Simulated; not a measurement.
# A Hubbard U under G0W0: GaS (P6_3/mmc)

Wanted: the sensitivity of G0W0 for GaS (P6_3/mmc) to the U on Ga d.

Method: G0W0 on a series of starts, plane waves, PAW.

**What was measured.**

- Gap 3.05 eV: direct gap; 77 K; bulk crystal (earlier work) (quoted in “Vapor-liquid-solid growth of highly-mismatched semiconductor nanowires with high-fidelity van der Waals layer stacking”, 2022, arxiv:2211.03366).

- Gap 2.58 eV: gap from photoconductivity onset (indirect); photoconductivity spectroscopy; 300 K; bulk crystal (layered crystal grown by chemical vapour transport with I2) (“Photoelectric Properties of GaS1−xSex (0 ≤ x ≤ 1) Layered Crystals”, 2024, pmc:11054839).

- Gap 2.52 eV: optical gap from photocurrent edge; photoconductivity spectroscopy; bulk crystal (thick flake, 300-350 nm, on Au electrodes) (“Growth and Liquid-Phase Exfoliation of GaSe1−xSx Crystals”, 2022, pmc:9605154).

**1. The starting structure**

The structure is hexagonal, space group P6_3/mmc (No. 194). Conventional cell: a = 3.585 Å, b = 3.585 Å, c = 15.500 Å, α = 90.00°, β = 90.00°, γ = 120.00°. Ga has 3 S at 2.34 Å and 1 Ga at 2.48 Å nearest. S has 3 Ga at 2.34 Å nearest. Farther neighbours and most contacts between anions are not listed.

The cell and positions come from the Crystallography Open Database and are kept as given unless a step says otherwise. The default PAW set here is soft_2. Its files were made with PBE.

**2. Start PBE**

G0W0 replaces the xc potential by the self-energy, built once from these orbitals. Only a window of levels is corrected, while the sums run over the empty bands that the input names.

This step: G0W0 on PBE, plane waves, PAW.

The input, input.yaml:

```yaml
crystal:
  lattice:
    - [3.585, 0.0, 0.0]
    - [-1.7925, 3.1047010726, 0.0]
    - [0.0, 0.0, 15.5]
  atoms:
    - { symbol: Ga, position: [0.3333333333, 0.6666666667, 0.17] }
    - { symbol: Ga, position: [0.6666666667, 0.3333333333, 0.67] }
    - { symbol: Ga, position: [0.3333333333, 0.6666666667, 0.33] }
    - { symbol: Ga, position: [0.6666666667, 0.3333333333, 0.83] }
    - { symbol: S, position: [0.3333333333, 0.6666666667, 0.6] }
    - { symbol: S, position: [0.6666666667, 0.3333333333, 0.1] }
    - { symbol: S, position: [0.3333333333, 0.6666666667, 0.9] }
    - { symbol: S, position: [0.6666666667, 0.3333333333, 0.4] }
kpoints:
  mp_grid: { grid: [6, 6, 2] }
hamiltonian:
  xc: pbe
scf:
  occupations: { method: fixed }
gw:
  n_empty_bands: 719
  ecut_chi: 150.0
  qp_bands: [v2, c2]
  qp_kpoints: band_edges
  screening: { model: contour_deformation }
```

Command:

```sh
> dft run input.yaml --threads 3 --pin off --max-ram 92160MiB --backend cuda --events-out ev --progress --plain --runs-dir out --devices 1 --max-vram 13GiB  # rebuilt from the run's record
```

Numbers of over 12 decimals in the logs are rounded to 6 here.

What it wrote:

```text
GPUs: using 1 of 1 available (devices: 1).
Engine: dft, x86_64-unknown-linux-gnu
Pseudopotentials: kind: paw
Pseudopotential: Ga, paw, valence charge 13, recommended cutoff 420 eV (normal), Ga.paw
Pseudopotential: S, paw, valence charge 6, recommended cutoff 420 eV (normal), S.paw
Functional definition: PBE
  parameter kappa = 0.804
  parameter beta = 0.066725
  exchange = pbe_x(kappa = kappa, mu = beta*pi^2/3)
  correlation = pbe_c(beta = beta)
device memory: the entry about to start is reckoned to put 2.5 GiB on a device that reports 72.3 GiB free (of which the cap on the GPU budget leaves the run 13.0 GiB)
GPU FFT provider: cuFFT
GPU libraries: cuBLAS 13.8.2, cuFFT 12.4.0, cuSOLVER 12.3.4
Crystal: 8 atoms, lattice volume = 172.520 Å³
Basis set: ecut = 420 eV, 3333 PW (Γ)
Bands: 46, of which v1, the nominal top of the filled ones, is band 38 counted from 1 (37 counted from 0)
Symmetry: 24 space group operations
Space group: P63/mmc (ITA 194), of the structure as read, at distance tolerance 5.6e-5 Å
k-points: 14 of 72
Non-local potential: Ga, projectors of the file, l = 0: 2, l = 1: 2, l = 2: 3, l = 3: 1
Non-local potential: S, projectors of the file, l = 0: 2, l = 1: 2, l = 2: 2
PAW form: soft (Blöchl's): semilocal exchange-correlation on the pseudo side does not see the compensation charge
PAW one-centre angular grid: Ga, 590 points (default); XC on 64 Gauss nodes
PAW one-centre angular grid: S, 110 points (default); XC on 64 Gauss nodes
Initial density: superposition of atomic densities (neutral atoms: chi_scale 0, normalization atom), corrected by the library's trained network
Initial wavefunctions: pseudopotential atomic-orbital guess
GPU buffer pool allocated for 62208 grid points (all kernels)
GPU transforms: local potential and band sums: pruned to the plane-wave sphere, on 24×24×108
Functional: x = pbe(κ = 0.804, μ = 0.219515), c = pbe(β = 0.066725)
SCF iter   1: F=—  HF=-18745.454838 eV  |F-HF|=—  |Δ(HF+E_count)|=         —  Δρ=1.20e-3  dr2=2.10e-3  ethr=1.77e-3  ⟨swp⟩=4.6  Hψ=2102  notcnv=0  defer=70
preconditioner: auto → Resta (q_TF=auto, 2.380 Å⁻¹)  ε∞=4.0  [insulator: Δε(μ)=1.568 eV  Ē_g=14.161 eV  n_scr=52 (ndim 8)  ℏωp=24.6 eV  f_vac=0.035  ε∞_Penn≈4.0]
SCF iter   2: F=—  HF=-18745.454815 eV  |F-HF|=—  |Δ(HF+E_count)|=   2.31e-5  Δρ=6.25e-4  dr2=4.76e-4  ethr=2.76e-6  ⟨swp⟩=2.1  Hψ=1317  notcnv=0  defer=84
SCF iter   3: F=—  HF=-18745.455231 eV  |F-HF|=—  |Δ(HF+E_count)|=   4.16e-4  Δρ=2.02e-4  dr2=4.98e-5  ethr=6.26e-7  ⟨swp⟩=2.0  Hψ=1149  notcnv=0  defer=84
SCF iter   4: F=—  HF=-18745.455239 eV  |F-HF|=—  |Δ(HF+E_count)|=   7.54e-6  Δρ=7.14e-5  dr2=6.83e-6  ethr=6.55e-8  ⟨swp⟩=2.0  Hψ=1123  notcnv=0  defer=56
SCF iter   5: F=—  HF=-18745.455247 eV  |F-HF|=—  |Δ(HF+E_count)|=   7.89e-6  Δρ=2.30e-5  dr2=1.12e-6  ethr=8.99e-9  ⟨swp⟩=3.0  Hψ=1155  notcnv=0  defer=56
SCF iter   6: F=-18745.455248 eV  HF=-18745.455248 eV  |F-HF|=1.19e-7  |Δ(HF+E_count)|=   1.83e-6  Δρ=6.23e-6  dr2=8.73e-8  ethr=1.32e-10  ⟨swp⟩=7.9  Hψ=2454  notcnv=0
SCF 1 converged in 6 iterations: F = -18745.455248 eV  dr2 = 8.73e-8
[...]
device memory: the entry about to start is reckoned to put 3.1 GiB (of the 3.2 GiB reckoned in all, the device holds 0.1 GiB already) on a device that reports 69.3 GiB free (of which the cap on the GPU budget leaves the run 13.0 GiB)
NSCF: frozen V_eff on 14 k-points
[...]
device memory: the entry about to start is reckoned to put 6.6 GiB on a device that reports 67.8 GiB free (of which the cap on the GPU budget leaves the run 13.0 GiB)
NSCF: frozen V_eff on 14 k-points
G₀W₀ screening: q 1/14
[... further progress lines ...]
SCF converged after 6 iterations
Free energy (F): -18745.455248 eV
Harris-Foulkes:  -18745.455248 eV  (|F-HF|=1.19e-7)
Internal energy: -18745.455248 eV  (E = F + TS)
E sigma→0 (E₀):  -18745.455248 eV
Fermi energy:    6.352174 eV
--- Per-component energies (eV) ---
  E_band       = -315.405779
  E_kinetic    = 888.952545
  E_local      = -9992.036577  (includes V_loc(G=0)·N_el)
  E_nonlocal   = 1815.495738
  E_hartree    = 4610.451531
  E_xc         = -663.677793
  E_vxc        = -580.207162  (∫ρ·V_xc dr)
  E_paw        = -10358.867469  (= ΣΔE_a)
  E_vpaw       = -1668.509958  (= ΣTr[D̂ρ^β])
  E_aug_tail   = -0.000440  (compensation charges beyond the density's cutoff)
  E_ewald      = -5045.772784
  E_smearing   = -0.000000  (= −TS)
  E_closure    = -0.000000  (closes the sum)
  Σ components = -18745.455248   (vs F -18745.455248, Δ=0.00e0)
--- Band table (eV; the first three rows and the last of 14) ---
  k-point 0: bands = [... 34 lower, 4.9021, 4.9269, 4.9269, 6.3522, 7.9957, 8.6947, 9.1915, 9.4005, ... 4 higher]
  k-point 1: bands = [... 34 lower, 4.8968, 4.8968, 5.6258, 5.6258, 8.4362, 8.4362, 9.2779, 9.2779, ... 4 higher]
  k-point 2: bands = [... 34 lower, 4.4525, 4.5880, 5.2769, 6.1373, 9.0819, 9.3544, 9.4471, 9.7249, ... 4 higher]
  k-point 13: bands = [... 34 lower, 3.8033, 3.8033, 4.5171, 4.5171, 8.3517, 8.3517, 9.4114, 9.4114, ... 4 higher]
--- G₀W₀: contour deformation, 7 samples at zero and on the imaginary axis and 1 off it, 72 q-points, 719 empty bands' worth ---
  eigenvalues of the whole cell's RPA ε∞ on this k-mesh (on a slab, of 1 + 4πα/V) = 5.3280, 6.8149, 6.8149; static W/v taken at q = 0 is 0.150639
  bands read: the sum over 757 bands ends inside a degenerate multiplet in 8 slots, whose members it reads at an even weight; the widest, k=0: bands 757 to 758 (counted from 1) at 1/2 each
  gw.qp_kpoints: band_edges: 11 of 14 stored k-points solved, in 1 pass; an edge of the gap read off the rows below is read off those points alone
    valence top: of the k-points left out ik 9 came nearest to being solved in a further pass, in band 38 (counted from 1, as in the quasiparticle table): it holds the edge there only if its correction is more favourable than any solved in that band by at least 0.824 eV; those differ by 0.125 eV
    conduction bottom: of the k-points left out ik 10 came nearest to being solved in a further pass, in band 39 (counted from 1, as in the quasiparticle table): it holds the edge there only if its correction is more favourable than any solved in that band by at least 0.703 eV; those differ by 0.360 eV
    ik  band        ε_KS         Σx   Σc(E_QP)       V_xc       Z   E_QP_lin       E_QP  E_QP is
     0    37      4.9269   -19.2720     1.9139   -16.6147  0.7570     4.1759     4.1836  root
     0    38      6.3522   -17.5461     1.2981   -15.5215  0.7644     5.6201     5.6258  root
     0    39      7.9957   -10.4477    -3.9582   -14.7564  0.7892     8.3473     8.3461  root
     0    40      8.6947   -10.5467    -4.1377   -15.0891  0.7798     9.1012     9.0993  root
     1    37      5.6258   -16.7470     1.3653   -14.6354  0.7632     4.8718     4.8795  root
     1    38      5.6258   -16.7470     1.3653   -14.6354  0.7632     4.8718     4.8795  root
     1    39      8.4362   -10.8221    -3.9630   -15.1455  0.7823     8.7980     8.7966  root
     1    40      8.4362   -10.8221    -3.9630   -15.1455  0.7823     8.7980     8.7966  root
     2    37      5.2769   -16.4010     1.5862   -13.9937  0.7624     4.4453     4.4558  root
     2    38      6.1373   -17.4548     1.3780   -15.3321  0.7640     5.3861     5.3925  root
     2    39      9.0819   -10.7743    -4.1804   -15.3865  0.7766     9.5160     9.5137  root
     2    40      9.3544   -10.7222    -4.3040   -15.4991  0.7715     9.8305     9.8274  root
     3    37      5.7691   -17.1035     1.4709   -14.8602  0.7631     4.9890     4.9967  root
     3    38      5.7691   -17.1035     1.4709   -14.8602  0.7631     4.9890     4.9967  root
[...]
12    40      8.6495    -7.6855    -3.6870   -11.4920  0.7871     8.7691     8.7689  root
    13    37      4.5171   -16.6499     1.7187   -14.0947  0.7600     3.6693     3.6807  root
    13    38      4.5171   -16.6499     1.7187   -14.0947  0.7600     3.6693     3.6807  root
    13    39      8.3517    -7.2154    -3.6065   -10.9147  0.7923     8.4446     8.4445  root
    13    40      8.3517    -7.2154    -3.6065   -10.9147  0.7923     8.4446     8.4445  root
```

Run time: 2 min. Hardware: 1 × NVIDIA H100 80GB HBM3 (shared by 6 runs) with 3 threads of AMD EPYC 7R13 (Zen 3), shared host; peak memory 2.9 GiB; 3.1 min of CPU time.

The column dr2 measures how far the density is from self-consistency, as an energy; F and HF (Harris–Foulkes) agree once it is small.

This step gave:

```
bands summed                                 : 757
RPA ε∞ on this mesh (eigenvalues)            : 5.328, 6.815, 6.815
plane waves in the screening matrix          : 739
q-points in the mesh                         : 72
G0W0 gap on the mesh                         : 2.415 eV
k of the valence top                         : 0, 0, 0
k of the conduction bottom                   : 0, -0.5, 0
starting gap on the mesh                     : 1.576 eV
Z at the valence top                         : 0.7644
Z at the conduction bottom                   : 0.7942
least direct G0W0 gap on the computed points : 2.720 eV
```

The gap on the mesh goes from 1.58 eV to 2.41 eV, a correction of +0.84 eV. Between the two edge states, bare exchange in place of the xc potential would open the gap by 5.72 eV, and correlation takes back 4.89 eV.

**3. Start PBE+U(Ga-d,1)**

A Hubbard term shifts the chosen shell in the start, and with it the screening and the orbitals.

This step: G0W0 on PBE+U, plane waves, PAW.

input.yaml, as its differences from that of step 2:

```diff
@@ -18,2 +18,3 @@
   xc: pbe
+  hubbard: { sites: [{ species: Ga, l: d, u_eff: 1.0 }] }
 scf:
```

What it wrote:

```text
Ga: projections on atomic orbitals take those of the free atom [Ar] 3d10 4s2 4p1, of charge +0.00 (hamiltonian.pseudopotentials.projection_atoms); the dataset's partial waves leave at most 1.1e-6 of an orbital's norm unspanned inside its sphere
S: projections on atomic orbitals take those of the free atom [Ne] 3s2 3p4, of charge +0.00 (hamiltonian.pseudopotentials.projection_atoms); the dataset's partial waves leave at most 1.6e-7 of an orbital's norm unspanned inside its sphere
GPUs: using 1 of 1 available (devices: 1).
[...]
GPU FFT provider: cuFFT
GPU libraries: cuBLAS 13.8.2, cuFFT 12.4.0, cuSOLVER 12.3.4
Crystal: 8 atoms, lattice volume = 172.520 Å³
Basis set: ecut = 420 eV, 3333 PW (Γ)
Bands: 46, of which v1, the nominal top of the filled ones, is band 38 counted from 1 (37 counted from 0)
[... 1 set-up line left out ...]
[...]
k-points: 14 of 72
[...]
GPU buffer pool allocated for 62208 grid points (all kernels)
[...]
Occupation matrices written to <dir>
[...]
0    37      4.9232   -19.2328     1.9077   -16.5858  0.7570     4.1762     4.1838  root
     0    38      6.3506   -17.5262     1.2945   -15.5069  0.7644     5.6202     5.6258  root
     0    39      7.9969   -10.4450    -3.9578   -14.7545  0.7893     8.3497     8.3486  root
     0    40      8.6956   -10.5409    -4.1377   -15.0848  0.7799     9.1036     9.1017  root
     1    37      5.6242   -16.7270     1.3619   -14.6205  0.7632     4.8719     4.8796  root
     1    38      5.6242   -16.7270     1.3619   -14.6205  0.7632     4.8719     4.8796  root
     1    39      8.4372   -10.8168    -3.9632   -15.1419  0.7824     8.8004     8.7991  root
     1    40      8.4372   -10.8168    -3.9632   -15.1419  0.7824     8.8004     8.7991  root
[...]
13    37      4.5168   -16.6390     1.7159   -14.0871  0.7601     3.6695     3.6809  root
    13    38      4.5168   -16.6390     1.7159   -14.0871  0.7601     3.6695     3.6809  root
    13    39      8.3493    -7.1907    -3.6092   -10.8950  0.7923     8.4445     8.4444  root
    13    40      8.3493    -7.1907    -3.6092   -10.8950  0.7923     8.4445     8.4444  root
[key lines of the parts left out:]
SCF converged after 9 iterations
Free energy (F): -18745.434711 eV
Fermi energy:    6.350604 eV
```

Run time: 98 s. Hardware: 1 × NVIDIA H100 80GB HBM3 (shared by 6 runs) with 3 threads; peak memory 3 GiB; 2.7 min of CPU time.

This step gave:

- bands summed: 757
- RPA ε∞ on this mesh (eigenvalues): 5.325, 6.809, 6.809
- plane waves in the screening matrix: 739
- q-points in the mesh: 72
- G0W0 gap on the mesh: 2.415 eV
- k of the valence top: 0, 0, 0
- k of the conduction bottom: 0, -0.5, 0
- starting gap on the mesh: 1.575 eV
- Z at the valence top: 0.7644
- Z at the conduction bottom: 0.7943
- least direct G0W0 gap on the computed points: 2.723 eV

Against the run with 6×6×2 mesh, 719 empty bands, screening to 150 eV on PBE, the gap moves by +0.0002 eV.

**4. Start PBE+U(Ga-d,5)**

input.yaml, as its differences from that of step 3:

```diff
@@ -18,3 +18,3 @@
   xc: pbe
-  hubbard: { sites: [{ species: Ga, l: d, u_eff: 1.0 }] }
+  hubbard: { sites: [{ species: Ga, l: d, u_eff: 5.0 }] }
 scf:
```

What it wrote:

```text
[...]
GPUs: using 1 of 1 available (devices: 1).
[...]
GPU FFT provider: cuFFT
GPU libraries: cuBLAS 13.8.2, cuFFT 12.4.0, cuSOLVER 12.3.4
Crystal: 8 atoms, lattice volume = 172.520 Å³
Basis set: ecut = 420 eV, 3333 PW (Γ)
Bands: 46, of which v1, the nominal top of the filled ones, is band 38 counted from 1 (37 counted from 0)
[... 1 set-up line left out ...]
[...]
k-points: 14 of 72
[...]
1    40      8.4406   -10.7989    -3.9634   -15.1294  0.7827     8.8090     8.8076  root
[...]
13    37      4.5158   -16.6033     1.7068   -14.0619  0.7603     3.6700     3.6813  root
    13    38      4.5158   -16.6033     1.7068   -14.0619  0.7603     3.6700     3.6813  root
    13    39      8.3406    -7.1057    -3.6179   -10.8264  0.7925     8.4436     8.4434  root
    13    40      8.3406    -7.1057    -3.6179   -10.8264  0.7925     8.4436     8.4434  root
[key lines of the parts left out:]
SCF converged after 9 iterations
Free energy (F): -18745.360978 eV
Fermi energy:    6.345197 eV
```

It took 95 s on 1 × NVIDIA H100 80GB HBM3 (shared by 6 runs) with 3 threads; peak memory 3 GiB; 2.7 min of CPU time.

This step gave:

- bands summed: 757
- RPA ε∞ on this mesh (eigenvalues): 5.315, 6.788, 6.788
- plane waves in the screening matrix: 739
- G0W0 gap on the mesh: 2.416 eV
- k of the valence top: 0, 0, 0
- k of the conduction bottom: 0, -0.5, 0
- starting gap on the mesh: 1.574 eV
- least direct G0W0 gap on the computed points: 2.732 eV

Against the run with 6×6×2 mesh, 719 empty bands, screening to 150 eV on PBE+U(Ga-d,1), the gap moves by +0.001 eV.

**5. Start PBE+U(Ga-d,10)**

input.yaml, as its differences from that of step 4:

```diff
@@ -18,3 +18,3 @@
   xc: pbe
-  hubbard: { sites: [{ species: Ga, l: d, u_eff: 5.0 }] }
+  hubbard: { sites: [{ species: Ga, l: d, u_eff: 10.0 }] }
 scf:
```

What it wrote:

```text
[...]
GPUs: using 1 of 1 available (devices: 1).
[...]
GPU FFT provider: cuFFT
GPU libraries: cuBLAS 13.8.2, cuFFT 12.4.0, cuSOLVER 12.3.4
Crystal: 8 atoms, lattice volume = 172.520 Å³
Basis set: ecut = 420 eV, 3333 PW (Γ)
Bands: 46, of which v1, the nominal top of the filled ones, is band 38 counted from 1 (37 counted from 0)
[... 1 set-up line left out ...]
[...]
k-points: 14 of 72
[...]
1    40      8.4441   -10.7814    -3.9628   -15.1168  0.7829     8.8181     8.8167  root
[...]
13    37      4.5151   -16.5713     1.6988   -14.0386  0.7605     3.6700     3.6813  root
    13    38      4.5151   -16.5713     1.6988   -14.0386  0.7605     3.6700     3.6813  root
    13    39      8.3318    -7.0237    -3.6254   -10.7585  0.7927     8.4413     8.4412  root
    13    40      8.3318    -7.0237    -3.6254   -10.7585  0.7927     8.4413     8.4412  root
[key lines of the parts left out:]
SCF converged after 9 iterations
Free energy (F): -18745.284154 eV
Fermi energy:    6.339996 eV
```

Wall time 1.7 min (1 × NVIDIA H100 80GB HBM3 (shared by 6 runs) with 3 threads); peak memory 3 GiB.

This step gave:

```yaml
bands_summed: 757
rpa_eps_infinity_on_this_mesh_eigenvalues: 5.305, 6.767, 6.767
plane_waves_in_the_screening_matrix: 739
g0w0_gap_on_the_mesh: 2.417 eV
k_of_the_valence_top: 0, 0, 0
k_of_the_conduction_bottom: 0, -0.5, 0
starting_gap_on_the_mesh: 1.572 eV
least_direct_g0w0_gap_on_the_computed_points: 2.744 eV
```

Against the run with 6×6×2 mesh, 719 empty bands, screening to 150 eV on PBE+U(Ga-d,5), the gap moves by +0.001 eV.

**6. The series**

All with 6×6×2 mesh, 719 empty bands, screening to 150 eV. Times are wall times on 1 × NVIDIA H100 80GB HBM3 (shared by 6 runs) with 3 threads of AMD EPYC 7R13 (Zen 3), shared host, good to a factor of about two.

| U on Ga d (eV) | starting gap (eV) | G0W0 gap (eV) | shift (eV) | mean RPA ε∞ | time |
| --- | --- | --- | --- | --- | --- |
| 0 | 1.58 | 2.41 | +0.84 | 6.32 | 2 min |
| 1 | 1.58 | 2.42 | +0.84 | 6.31 | 98 s |
| 5 | 1.57 | 2.42 | +0.84 | 6.30 | 95 s |
| 10 | 1.57 | 2.42 | +0.84 | 6.28 | 1.7 min |

**7. What came out**

- PBE: start 1.58 eV, G0W0 2.41 eV
- PBE+U(Ga-d,1): start 1.58 eV, G0W0 2.42 eV
- PBE+U(Ga-d,5): start 1.57 eV, G0W0 2.42 eV
- PBE+U(Ga-d,10): start 1.57 eV, G0W0 2.42 eV
- known limits: not at the basis limit; no spin-orbit coupling

In words: From 0 to 10 eV the starting gap changes by −0.004 eV and the G0W0 gap by +0.002 eV, while the mean ε∞ goes from 6.32 to 6.28. The correction stays positive over the whole series, so no start here reproduces itself. Against experiment, by G0W0@PBE: the direct gap of 2.72 eV lies −0.33 eV from the measured 3.05 eV (direct, 77 K, quoted 2022); the gap of 2.41 eV lies −0.17 eV from the measured 2.58 eV (transport, 300 K, 2024); the gap of 2.41 eV lies −0.11 eV from the measured 2.52 eV (optical, 2022). An exciton line or allowed optical edge lies below the quasiparticle gap by the binding energy; a forbidden edge can push the onset above it. The fundamental gap at the top of the series is 2.42 eV. These are gaps on a coarse mesh. The calculation has static nuclei and no excitons; a measured gap holds zero-point and thermal motion, which mostly lowers it. Bands and cutoff are finite, so the gap is not at the basis limit. The miss can reach some tenths of an eV and take either sign; the mesh is an error of its own. The many-body steps are scalar-relativistic: spin-orbit coupling is not in them.

[Paths, hosts, dates, memory and timing lines, banners, echoed tables and standing remarks are left out of the program output.]

[Logs are printed without paths, hosts, clocks, repeated set-up lines and the standing remarks that a program may print on its own settings, such as how far it seeks lower states.]

[Runs of the session that timed out or met a known fault of the program may be left out.]

[Cells called generated may have been cut or substituted from an entry of the Crystallography Open Database or the Materials Project.]

[Hosts, paths, dates, database ids (printed as entryN), source tags and the programs' standing remarks are cut or masked in the printed files.]
